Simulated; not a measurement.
# Phonons of ZrO2 (P4_2/nmc) against volume

Wanted: Grüneisen parameters and pressure coefficients of the modes of ZrO2 (P4_2/nmc).

Main program and level: unnamed code; DFT PBE, scalar-relativistic, plane waves, PAW; PAW set soft_1.

### 1. The starting structure

The structure is tetragonal, space group P4_2/nmc (No. 137). The conventional cell has a = 3.596 Å, b = 3.596 Å, c = 5.177 Å, α = 90.00°, β = 90.00°, γ = 90.00°. Nearest to O lie 4 Zr at 2.08 to 2.37 Å. Nearest to Zr lie 8 O at 2.08 to 2.37 Å. Farther neighbours and most contacts between anions are not listed.

Structure file:

```cif
data_structure
_symmetry_space_group_name_H-M 'P 1'
_symmetry_Int_Tables_number 1
_cell_length_a 3.5961
_cell_length_b 3.5961
_cell_length_c 5.1770
_cell_angle_alpha 90.000
_cell_angle_beta 90.000
_cell_angle_gamma 90.000
_cell_volume 66.95
loop_
_atom_site_label
_atom_site_type_symbol
_atom_site_fract_x
_atom_site_fract_y
_atom_site_fract_z
_atom_site_occupancy
O1 O 0.00000 0.50000 0.20300 1
O2 O 0.00000 0.50000 0.70300 1
O3 O 0.50000 0.00000 0.29700 1
O4 O 0.50000 0.00000 0.79700 1
Zr5 Zr 0.00000 0.00000 0.00000 1
Zr6 Zr 0.50000 0.50000 0.50000 1
```

### 2. Relaxation

Harmonic phonons are second derivatives at a point where the forces vanish, and they are wanted at zero stress, so atoms and cell are relaxed first.

input.yaml

```yaml
crystal:
  lattice:
    - [3.5961, 0.0, 0.0]
    - [0.0, 3.5961, 0.0]
    - [0.0, 0.0, 5.177]
  atoms:
    - { symbol: O, position: [0.0, 0.5, 0.203] }
    - { symbol: O, position: [0.0, 0.5, 0.703] }
    - { symbol: O, position: [0.5, 0.0, 0.297] }
    - { symbol: O, position: [0.5, 0.0, 0.797] }
    - { symbol: Zr, position: [0.0, 0.0, 0.0] }
    - { symbol: Zr, position: [0.5, 0.5, 0.5] }
kpoints:
  mp_grid: { grid: [6, 6, 6] }
hamiltonian:
  xc: pbe
  pseudopotentials: { kind: paw, paw: { folder: soft_1 } }
scf:
  occupations: { method: gaussian, width: 0.02 }
output:
  forces: true
  stress: true
  eigenvalues: true
  write_density: true
  write_potential: true
  elf: true
  volumetric_format: npy
relax:
  adjacent_minimum: "off"
  f_tol: 0.005
  max_steps: 80
  cell: { stress_tol: 0.05 }
```

Started as:

```
$ dft run input.yaml --threads 4 --pin off --max-ram 16384MiB --backend cpu --events-out ev --progress --plain --runs-dir out
```

Numbers of over 12 decimals in the logs are rounded to 6 here.

The log of the run:

```text
Engine: dft, aarch64-unknown-linux-gnu
Pseudopotentials: kind: paw
Pseudopotential: O, paw, valence charge 6, recommended cutoff 420 eV (normal), soft_1/O.paw
Pseudopotential: Zr, paw, valence charge 12, recommended cutoff 420 eV (normal), soft_1/Zr.paw
Functional definition: PBE
  parameter kappa = 0.804
  parameter beta = 0.066725
  exchange = pbe_x(kappa = kappa, mu = beta*pi^2/3)
  correlation = pbe_c(beta = beta)
Crystal: 6 atoms, lattice volume = 66.949 Å³
Basis set: ecut = 420 eV, 1297 PW (Γ), exchange–correlation on 50×50×72 points (8 copies of the dense FFT grid, shifted against one another)
Bands: 30, of which v1, the nominal top of the filled ones, is band 24 counted from 1 (23 counted from 0)
Symmetry: 16 space group operations
Space group: P42/nmc (ITA 137), of the structure as read, at distance tolerance 4.1e-5 Å
k-points: 40 of 216
Non-local potential: O, projectors of the file, l = 0: 2, l = 1: 2, l = 2: 1
Non-local potential: Zr, projectors of the file, l = 0: 3, l = 1: 2, l = 2: 2, l = 3: 1
PAW form: soft (Blöchl's): semilocal exchange-correlation on the pseudo side does not see the compensation charge
PAW one-centre angular grid: O, 110 points (default); XC on 64 Gauss nodes
PAW one-centre angular grid: Zr, 590 points (default); XC on 64 Gauss nodes
Initial density: superposition of atomic densities (chi_scale 0.1, normalization cell, long waves kept (reshape's long-wave potential 0.00 eV rms))
Initial wavefunctions: pseudopotential atomic-orbital guess
Functional: x = pbe(κ = 0.804, μ = 0.219515), c = pbe(β = 0.066725)
SCF iter   1: F=—  HF=-10648.067238 eV  |F-HF|=—  |Δ(HF+E_count)|=         —  Δρ=5.96e-2  dr2=2.22e0  ethr=3.10e-3  ⟨swp⟩=5.9  Hψ=4881  notcnv=0
preconditioner: auto → Resta (q_TF=auto, 2.581 Å⁻¹)  ε∞=4.2  [insulator: Δε(μ)=4.253 eV  Ē_g=16.939 eV  σ=0.020 eV  W_gap=1.00  n_scr=20 (ndim 8)  ℏωp=30.1 eV  f_vac=0.000  D(μ)=0.00/eV (n_scr^D=0)  ε∞_Penn≈4.2]
SCF iter   2: F=—  HF=-10647.873547 eV  |F-HF|=—  |Δ(HF+E_count)|=   1.94e-1  Δρ=3.41e-2  dr2=5.40e-1  ethr=3.10e-3  ⟨swp⟩=2.2  Hψ=2065  notcnv=0  defer=74
SCF iter   3: F=—  HF=-10647.878610 eV  |F-HF|=—  |Δ(HF+E_count)|=   5.06e-3  Δρ=1.47e-2  dr2=1.76e-1  ethr=1.12e-3  ⟨swp⟩=2.0  Hψ=1755  notcnv=0  defer=80
SCF iter   4: F=—  HF=-10647.869666 eV  |F-HF|=—  |Δ(HF+E_count)|=   8.94e-3  Δρ=3.27e-3  dr2=6.37e-3  ethr=3.66e-4  ⟨swp⟩=2.0  Hψ=1920  notcnv=0  defer=80
SCF iter   5: F=—  HF=-10647.875625 eV  |F-HF|=—  |Δ(HF+E_count)|=   5.96e-3  Δρ=6.22e-4  dr2=2.46e-4  ethr=1.33e-5  ⟨swp⟩=2.0  Hψ=1753  notcnv=0  defer=80
SCF iter   6: F=—  HF=-10647.876005 eV  |F-HF|=—  |Δ(HF+E_count)|=   3.80e-4  Δρ=1.33e-4  dr2=9.09e-6  ethr=5.12e-7  ⟨swp⟩=2.4  Hψ=1937  notcnv=0  defer=80
SCF iter   7: F=—  HF=-10647.876050 eV  |F-HF|=—  |Δ(HF+E_count)|=   4.48e-5  Δρ=1.69e-5  dr2=9.55e-8  ethr=2.08e-10  ⟨swp⟩=12.2  Hψ=9361  notcnv=0
SCF iter   8: F=-10647.876050 eV  HF=-10647.876050 eV  |F-HF|=4.79e-9  |Δ(HF+E_count)|=   4.32e-7  Δρ=2.01e-6  dr2=1.09e-9  ethr=1.99e-10  ⟨swp⟩=6.5  Hψ=7688  notcnv=0
SCF 1 converged in 8 iterations: F = -10647.876050 eV  dr2 = 1.09e-9
  greatest PAW one-centre occupation: 0.997 electrons in one spin orbital (limit 2), on the Zr atom at site 5 (counted from 0), in its partial waves of l = 0
relax step   1: F+E_penalty+E_count = -10647.87605014 eV  Δ(F+E_penalty+E_count) = +0.000e0 eV  max|allowed force component| = 4.730e-2 eV/Å  Δτ_max = 0.0000 Å  P = +5.240 GPa  Ω = 66.949 Å³  (8 SCF iters, dr2 threshold 1.00e-7 eV, accepted)
Crystal: 6 atoms, lattice volume = 68.948 Å³
Basis set: ecut = 420 eV, 1345 PW (Γ), exchange–correlation on 50×50×72 points (8 copies of the dense FFT grid, shifted against one another)
Initial density: handed on by an earlier stage of this run
Initial wavefunctions: those handed on with the density
iter 1 solved again at ethr=3.19e-5 eV; its pass at ethr=3.10e-3 eV (dr2=1.53e-2 eV) is discarded
SCF iter   1: F=—  HF=-10647.904221 eV  |F-HF|=—  |Δ(HF+E_count)|=         —  Δρ=5.27e-3  dr2=1.53e-2  ethr=3.19e-5  ⟨swp⟩=1.9  Hψ=6439  notcnv=0
preconditioner: auto → Resta (q_TF=auto, 2.568 Å⁻¹)  ε∞=4.2  [insulator: Δε(μ)=3.944 eV  Ē_g=16.581 eV  σ=0.020 eV  W_gap=1.00  n_scr=20 (ndim 8)  ℏωp=29.7 eV  f_vac=0.025  D(μ)=0.00/eV (n_scr^D=0)  ε∞_Penn≈4.2]
SCF iter   2: F=—  HF=-10647.901230 eV  |F-HF|=—  |Δ(HF+E_count)|=   2.99e-3  Δρ=1.78e-3  dr2=2.13e-3  ethr=3.19e-5  ⟨swp⟩=2.0  Hψ=2042  notcnv=0
SCF iter   3: F=—  HF=-10647.901079 eV  |F-HF|=—  |Δ(HF+E_count)|=   1.51e-4  Δρ=9.81e-4  dr2=7.63e-4  ethr=4.44e-6  ⟨swp⟩=2.3  Hψ=1552  notcnv=0
SCF iter   4: F=—  HF=-10647.901144 eV  |F-HF|=—  |Δ(HF+E_count)|=   6.54e-5  Δρ=1.75e-4  dr2=2.44e-5  ethr=1.59e-6  ⟨swp⟩=2.7  Hψ=2182  notcnv=0
SCF iter   5: F=—  HF=-10647.901111 eV  |F-HF|=—  |Δ(HF+E_count)|=   3.32e-5  Δρ=4.04e-5  dr2=9.41e-7  ethr=5.08e-8  ⟨swp⟩=2.0  Hψ=1700  notcnv=0
SCF iter   6: F=-10647.901113 eV  HF=-10647.901113 eV  |F-HF|=4.88e-8  |Δ(HF+E_count)|=   2.42e-6  Δρ=5.61e-6  dr2=1.43e-8  ethr=1.25e-9  ⟨swp⟩=10.3  Hψ=8920  notcnv=0
SCF 2 converged in 6 iterations: F = -10647.901113 eV  dr2 = 1.43e-8
relax step   2: F+E_penalty+E_count = -10647.90111345 eV  Δ(F+E_penalty+E_count) = -2.506e-2 eV  max|allowed force component| = 1.588e-1 eV/Å  Δτ_max = 0.0137 Å  P = -1.151 GPa  Ω = 68.948 Å³  energy of the carried Pulay correction = -5.050e-3 eV  (6 SCF iters, dr2 threshold 6.00e-7 eV, accepted)
Crystal: 6 atoms, lattice volume = 68.947 Å³
iter 1 solved again at ethr=9.72e-7 eV; its pass at ethr=3.10e-3 eV (dr2=4.66e-4 eV) is discarded
SCF iter   1: F=—  HF=-10647.904888 eV  |F-HF|=—  |Δ(HF+E_count)|=         —  Δρ=1.08e-3  dr2=4.50e-4  ethr=9.72e-7  ⟨swp⟩=2.9  Hψ=6839  notcnv=0
preconditioner: auto → Resta (q_TF=auto, 2.568 Å⁻¹)  ε∞=4.2  [insulator: Δε(μ)=3.968 eV  Ē_g=16.608 eV  σ=0.020 eV  W_gap=1.00  n_scr=20 (ndim 8)  ℏωp=29.7 eV  f_vac=0.020  D(μ)=0.00/eV (n_scr^D=0)  ε∞_Penn≈4.2]
SCF iter   2: F=—  HF=-10647.904757 eV  |F-HF|=—  |Δ(HF+E_count)|=   1.32e-4  Δρ=6.17e-4  dr2=1.44e-4  ethr=9.37e-7  ⟨swp⟩=2.4  Hψ=1632  notcnv=0
SCF iter   3: F=—  HF=-10647.904780 eV  |F-HF|=—  |Δ(HF+E_count)|=   2.32e-5  Δρ=3.21e-4  dr2=5.61e-5  ethr=3.00e-7  ⟨swp⟩=2.0  Hψ=1834  notcnv=0
SCF iter   4: F=—  HF=-10647.904770 eV  |F-HF|=—  |Δ(HF+E_count)|=   9.80e-6  Δρ=4.51e-5  dr2=7.49e-7  ethr=1.17e-7  ⟨swp⟩=2.0  Hψ=1727  notcnv=0
SCF iter   5: F=-10647.904771 eV  HF=-10647.904771 eV  |F-HF|=1.74e-8  |Δ(HF+E_count)|=   6.47e-7  Δρ=7.60e-6  dr2=2.75e-8  ethr=1.25e-9  ⟨swp⟩=9.4  Hψ=8420  notcnv=0
SCF 3 converged in 5 iterations: F = -10647.904771 eV  dr2 = 2.75e-8
relax step   3: F+E_penalty+E_count = -10647.90477098 eV  Δ(F+E_penalty+E_count) = -3.658e-3 eV  max|allowed force component| = 9.482e-2 eV/Å  Δτ_max = 0.0091 Å  P = -0.868 GPa  Ω = 68.947 Å³  energy of the carried Pulay correction = -5.047e-3 eV  (5 SCF iters, dr2 threshold 6.00e-7 eV, accepted)
[...]
relax step   4: F+E_penalty+E_count = -10647.90953051 eV  Δ(F+E_penalty+E_count) = -4.760e-3 eV  max|allowed force component| = 6.170e-2 eV/Å  Δτ_max = 0.0092 Å  P = -0.237 GPa  Ω = 68.908 Å³  energy of the carried Pulay correction = -4.950e-3 eV  (5 SCF iters, dr2 threshold 6.00e-7 eV, accepted)
[...]
relax step   5: F+E_penalty+E_count = -10647.91247676 eV  Δ(F+E_penalty+E_count) = -2.946e-3 eV  max|allowed force component| = 8.885e-3 eV/Å  Δτ_max = 0.0212 Å  P = +0.244 GPa  Ω = 69.122 Å³  energy of the carried Pulay correction = -5.482e-3 eV  (5 SCF iters, dr2 threshold 6.00e-7 eV, accepted)
[...]
relax step   6: F+E_penalty+E_count = -10647.91238444 eV  Δ(F+E_penalty+E_count) = +9.232e-5 eV  max|allowed force component| = 4.061e-5 eV/Å  Δτ_max = 0.0006 Å  P = +0.007 GPa  Ω = 69.184 Å³  energy of the carried Pulay correction = -5.635e-3 eV  (4 SCF iters, dr2 threshold 1.83e-7 eV, accepted)
[...]
relax step   7: F+E_penalty+E_count = -10647.91958487 eV  Δ(F+E_penalty+E_count) = -7.200e-3 eV  max|allowed force component| = 1.174e-4 eV/Å  Δτ_max = 0.0000 Å  P = +0.199 GPa  Ω = 69.184 Å³  stress off target by 2.69e-1 GPa  SCF on the basis re-selected at this cell (its energy is not comparable with the rows above)  (6 SCF iters)
[...]
relax step   8: F+E_penalty+E_count = -10647.91942578 eV  Δ(F+E_penalty+E_count) = +1.591e-4 eV  max|allowed force component| = 4.200e-5 eV/Å  Δτ_max = 0.0018 Å  P = +0.003 GPa  Ω = 69.277 Å³  energy of the carried Pulay correction = -2.285e-4 eV  (4 SCF iters, dr2 threshold 1.81e-7 eV, accepted)
iter 1 solved again at ethr=1.10e-8 eV; its pass at ethr=3.10e-3 eV (dr2=5.26e-6 eV) is discarded
SCF iter   1: F=—  HF=-10647.919750 eV  |F-HF|=—  |Δ(HF+E_count)|=         —  Δρ=3.47e-5  dr2=8.29e-8  ethr=1.10e-8  ⟨swp⟩=3.4  Hψ=8672  notcnv=0
preconditioner: auto → Resta (q_TF=auto, 2.566 Å⁻¹)  ε∞=4.2  [insulator: Δε(μ)=4.064 eV  Ē_g=16.646 eV  σ=0.020 eV  W_gap=1.00  n_scr=20 (ndim 8)  ℏωp=29.6 eV  f_vac=0.019  D(μ)=0.00/eV (n_scr^D=0)  ε∞_Penn≈4.2]
SCF iter   2: F=—  HF=-10647.919639 eV  |F-HF|=—  |Δ(HF+E_count)|=   1.11e-4  Δρ=1.79e-5  dr2=3.91e-8  ethr=1.73e-10  ⟨swp⟩=2.0  Hψ=2082  notcnv=0
SCF iter   3: F=—  HF=-10647.919641 eV  |F-HF|=—  |Δ(HF+E_count)|=   2.14e-6  Δρ=5.65e-6  dr2=1.53e-8  ethr=8.14e-11  ⟨swp⟩=2.0  Hψ=1713  notcnv=0
SCF iter   4: F=—  HF=-10647.919641 eV  |F-HF|=—  |Δ(HF+E_count)|=   3.59e-8  Δρ=2.19e-6  dr2=9.90e-10  ethr=3.18e-11  ⟨swp⟩=2.0  Hψ=1679  notcnv=0
SCF iter   5: F=—  HF=-10647.919641 eV  |F-HF|=—  |Δ(HF+E_count)|=   2.29e-8  Δρ=6.86e-7  dr2=8.91e-11  ethr=2.06e-12  ⟨swp⟩=2.0  Hψ=1700  notcnv=0
SCF iter   6: F=-10647.919641 eV  HF=-10647.919641 eV  |F-HF|=3.64e-12  |Δ(HF+E_count)|=   2.50e-9  Δρ=6.24e-8  dr2=1.42e-12  ethr=1.00e-12  ⟨swp⟩=5.9  Hψ=5423  notcnv=0
SCF 9 converged in 6 iterations: F = -10647.919641 eV  dr2 = 1.42e-12
relax step   9: F+E_penalty+E_count = -10647.91964115 eV  Δ(F+E_penalty+E_count) = -2.154e-4 eV  max|allowed force component| = 1.886e-5 eV/Å  Δτ_max = 0.0000 Å  P = +0.006 GPa  Ω = 69.277 Å³  stress off target by 9.40e-3 GPa  SCF on the basis re-selected at this cell (its energy is not comparable with the rows above)  (6 SCF iters)
basis re-selected at this cell: Δ(F+E_penalty+E_count) = -2.154e-4 eV, ΔP = +0.003 GPa vs the last step (what re-selecting the basis moved, of the pressure what is left beyond the Pulay correction that the steps carried, after the strain that the cell walked since its last selection, with what the two solves' SCF thresholds leave and, on support functions, any second-order correction that the steps lacked; it is no m [...]
SCF converged after 6 iterations
Free energy (F): -10647.919641 eV
Harris-Foulkes:  -10647.919641 eV  (|F-HF|=3.64e-12)
Internal energy: -10647.919641 eV  (E = F + TS)
E sigma→0 (E₀):  -10647.919641 eV
Fermi energy:    12.687187 eV
--- Per-component energies (eV) ---
  E_band       = -165.237003
  E_kinetic    = 1309.118648
  E_local      = -2336.926419  (includes V_loc(G=0)·N_el)
  E_nonlocal   = 352.805787
  E_hartree    = 802.867714
  E_xc         = -599.526692
  E_vxc        = -735.895834  (∫ρ·V_xc dr)
  E_paw        = -6577.055381  (= ΣΔE_a)
  E_vpaw       = -360.077687  (= ΣTr[D̂ρ^β])
  E_aug_tail   = 0.003089  (compensation charges beyond the density's cutoff)
  E_ewald      = -3599.206388
  E_smearing   = -0.000000  (= −TS)
  E_closure    = 0.000000  (closes the sum)
  Σ components = -10647.919641   (vs F -10647.919641, Δ=0.00e0)
--- Forces (eV/Å), atoms counted from 1 ---
  atom   1  O      0.00000000     0.00000000     0.00001886
  atom   2  O      0.00000000     0.00000000     0.00001886
  atom   3  O      0.00000000     0.00000000    -0.00001886
  atom   4  O      0.00000000     0.00000000    -0.00001886
  atom   5  Zr    -0.00000000     0.00000000     0.00000000
  atom   6  Zr    -0.00000000     0.00000000    -0.00000000
  max |Σ_I F_I| component: 4.86e-17 eV/Å
--- Stress (GPa, compression-positive) ---
        0.004041       0.000000       0.000000
        0.000000       0.004041       0.000000
        0.000000       0.000000       0.009398
  P = ⅓ Tr σ = 0.0058 GPa (0.058 kbar)
--- Band table (eV; the first three rows and the last of 40) ---
  k-point 0: bands = [... 20 lower, 9.8143, 10.5070, 10.5775, 10.5775, 14.7193, 15.2415, 15.8322, 16.1133, ... 2 higher]
  k-point 1: bands = [... 20 lower, 9.5911, 10.1098, 10.5955, 10.5955, 14.7833, 15.3486, 15.7443, 16.0844, ... 2 higher]
  k-point 2: bands = [... 20 lower, 9.9334, 9.9334, 10.6320, 10.6320, 14.9645, 15.5162, 15.6170, 16.0461, ... 2 higher]
  k-point 39: bands = [... 20 lower, 9.1590, 9.1590, 10.5511, 10.5511, 15.7628, 15.7628, 16.3883, 16.3883, ... 2 higher]
--- Relaxed structure (7 steps of the walk, 7 accepted, 2 SCFs on fresh bases) ---
  F+E_penalty+E_count = -10647.91964115 eV   max|allowed force component| = 1.886e-5 eV/Å   (the final SCF, on the basis selected at the relaxed cell)
  cell:  # Å, volume = 69.2766 Å³
    - [3.620812, 0, 0.0]
    - [0, 3.620812, 0.0]
    - [0.0, 0.0, 5.284146]
  atoms:
    - { symbol: O, position: [0, 0.5, 0.192510] }
    - { symbol: O, position: [0, 0.5, 0.692510] }
    - { symbol: O, position: [0.5, 0, 0.307490] }
    - { symbol: O, position: [0.5, 0, 0.807490] }
    - { symbol: Zr, position: [0, 0, -2.3036940114623423e-19] }
    - { symbol: Zr, position: [0.5, 0.5, 0.5] }
```

It took 14 s on 4 threads of Arm Neoverse V1, shared host; peak memory 0.42 GiB.

Step by step:

```tsv
step	energy less that of the first step (eV)	largest force component (eV/Å)	pressure (GPa)	volume (Å³)
1	0.0000	0.0473	5.24	66.95
2	-0.0251	0.1588	-1.15	68.95
3	-0.0287	0.0948	-0.87	68.95
4	-0.0335	0.0617	-0.24	68.91
5	-0.0364	0.0089	0.24	69.12
6	-0.0363	0.0000	0.01	69.18
7*	-0.0435	0.0001	0.20	69.18
8	-0.0434	0.0000	0.00	69.28
9*	-0.0436	0.0000	0.01	69.28
```

Relaxation steps marked * repeat the geometry before them on a plane-wave basis chosen anew for their cell, so energy and pressure can jump there.

Forces are held to the 16 operations that the run works with; a distortion that breaks them can't arise in this run.

```tsv
conventional cell, symmetrised	before	after	change
a (Å)	3.596	3.621	+0.7 %
b (Å)	3.596	3.621	+0.7 %
c (Å)	5.177	5.284	+2.1 %
volume (Å³/atom)	11.16	11.55	+3.5 %
```

The atoms that moved most (Å, as changes of fractional coordinates times the final cell):

```tsv
atom	dx	dy	dz	length
O3	0.000	0.000	0.055	0.055
O1	0.000	0.000	-0.055	0.055
O2	0.000	0.000	-0.055	0.055
O4	0.000	0.000	0.055	0.055
```

The relaxed structure:

```cif
data_structure
_symmetry_space_group_name_H-M 'P 1'
_symmetry_Int_Tables_number 1
_cell_length_a 3.6208
_cell_length_b 3.6208
_cell_length_c 5.2841
_cell_angle_alpha 90.000
_cell_angle_beta 90.000
_cell_angle_gamma 90.000
_cell_volume 69.28
loop_
_atom_site_label
_atom_site_type_symbol
_atom_site_fract_x
_atom_site_fract_y
_atom_site_fract_z
_atom_site_occupancy
O1 O 0.00000 0.50000 0.19251 1
O2 O 0.00000 0.50000 0.69251 1
O3 O 0.50000 0.00000 0.30749 1
O4 O 0.50000 0.00000 0.80749 1
Zr5 Zr 0.00000 0.00000 0.00000 1
Zr6 Zr 0.50000 0.50000 0.50000 1
```

A gap read on the k-mesh alone can miss the band edges.

Numbers from this step:

| Property | Result |
| --- | --- |
| pressure | 0.005827 GPa |
| gap on the k-mesh | 4.064 eV |
| volume per atom | 11.55 Å³ |

Electrostatic potential energy in the ac plane at fractional y = 0.000, with atoms of O and Zr within 0.2 Å of it. With pseudopotentials it is smooth inside the atoms' cores, unlike the true potential.

Values in eV, 20 rows by 14 columns, each cell a mean:
```
-47 -46 -38 -17   2   9   8   7   9   8  -1 -24 -41 -47
-43 -40 -28  -7   4   0 -13 -16 -10   3   3 -14 -32 -41
-27 -22 -11   3   4 -15 -26 -30 -24  -9   5  -1 -14 -24
 -3   0   5   9   3 -19 -32 -38 -29 -14   7   8   4  -1
  8   9  11  12   8 -13 -26 -30 -24  -7  10  12  10   9
 12  13  14  14  14   3 -12 -15  -8   7  14  14  14  12
 14  15  15  15  15  15  12  10  13  15  15  15  15  15
 16  16  16  16  15  15  15  15  15  15  16  16  16  16
 16  16  16  16  15  15  15  15  15  15  15  16  16  16
 16  16  16  16  15  15  14  14  14  15  15  16  16  16
 16  16  16  16  15  14  10   8  11  14  15  16  16  16
 16  16  16  16  14   3 -13 -16  -9   7  14  16  16  16
 15  15  16  15   9 -14 -27 -31 -24  -8  12  15  15  15
 13  14  15  14   5 -18 -32 -38 -29 -13   9  14  14  14
  9  10  12  13   8 -13 -26 -29 -23  -7  11  12  11  10
  0   2   6  10  11   3 -11 -14  -7   6  11   9   5   1
-19 -14  -5   6  10  12  10   9  11  12   9   3  -7 -16
-41 -36 -24  -5   6  12  14  14  13  11   5 -11 -28 -38
-47 -45 -37 -15   2  10  14  15  13   9   0 -23 -40 -46
-47 -47 -41 -20   0  10  13  14  13   8  -3 -28 -43 -47
```
Columns run along a (3.6 Å; values clipped at the 3rd and 97th percentile), rows up along c (5.3 Å). Atoms in or near the plane, at fractional coordinates: O at (0.50, 0.31), O at (0.50, 0.81), Zr at (0.00, 0.00).

ELF in the ac plane at fractional y = 0.000, with atoms of O and Zr within 0.2 Å of it. It is the smooth field of the valence electrons, not physical close to the nuclei.

Ten even steps from '0' (0.01) to '9' (0.82), each cell a mean:
```
47853588843786
89745999984589
87437986896258
32149963798212
00158987898300
00047999997200
00024788864100
00001234321000
00000011100000
00012334332000
00135788875200
00258999997410
00279976898520
00279963799510
00159987898400
21127999996111
76413689862257
99941133311699
58972011002897
15972133213884
```
Columns run along a (3.6 Å), rows up along c (5.3 Å). Atoms in or near the plane, at fractional coordinates: O at (0.50, 0.31), O at (0.50, 0.81), Zr at (0.00, 0.00).

Valence density in the ac plane at fractional y = 0.000, with atoms of O and Zr within 0.2 Å of it. It is the smooth field of the valence electrons, not physical close to the nuclei.

Ten even steps from '_' (0.0 e/Å³) to '@' (8.2 e/Å³), each cell a mean:
```
====--..____....______::--==
==--::..__..::--::..__..::--
::....__..--**##++::..__....
________..--%%@@##--..______
________..::**##++::________
__________..::--::..________
____________________________
____________________________
____________________________
____________________________
______________..____________
__________..::--::..________
__________::**##++::________
________..--%%@@##::________
________..::**##++::________
__________..::--::..________
....__________..__________..
----::________________..::--
++==--..______________..--++
==++==..______________::====
```
Columns run along a (3.6 Å), rows up along c (5.3 Å). Atoms in or near the plane, at fractional coordinates: O at (0.50, 0.31), O at (0.50, 0.81), Zr at (0.00, 0.00).

In this step the volume went from 11.16 to 11.55 Å³/atom.

[end of part 1 of 3]

[Logs are printed without paths, hosts, clocks, repeated set-up lines and the standing remarks that a program may print on its own settings, such as how far it seeks lower states.]

[Hosts, paths, dates, database ids (printed as entryN), source tags and the programs' standing remarks are cut or masked in the printed files.]
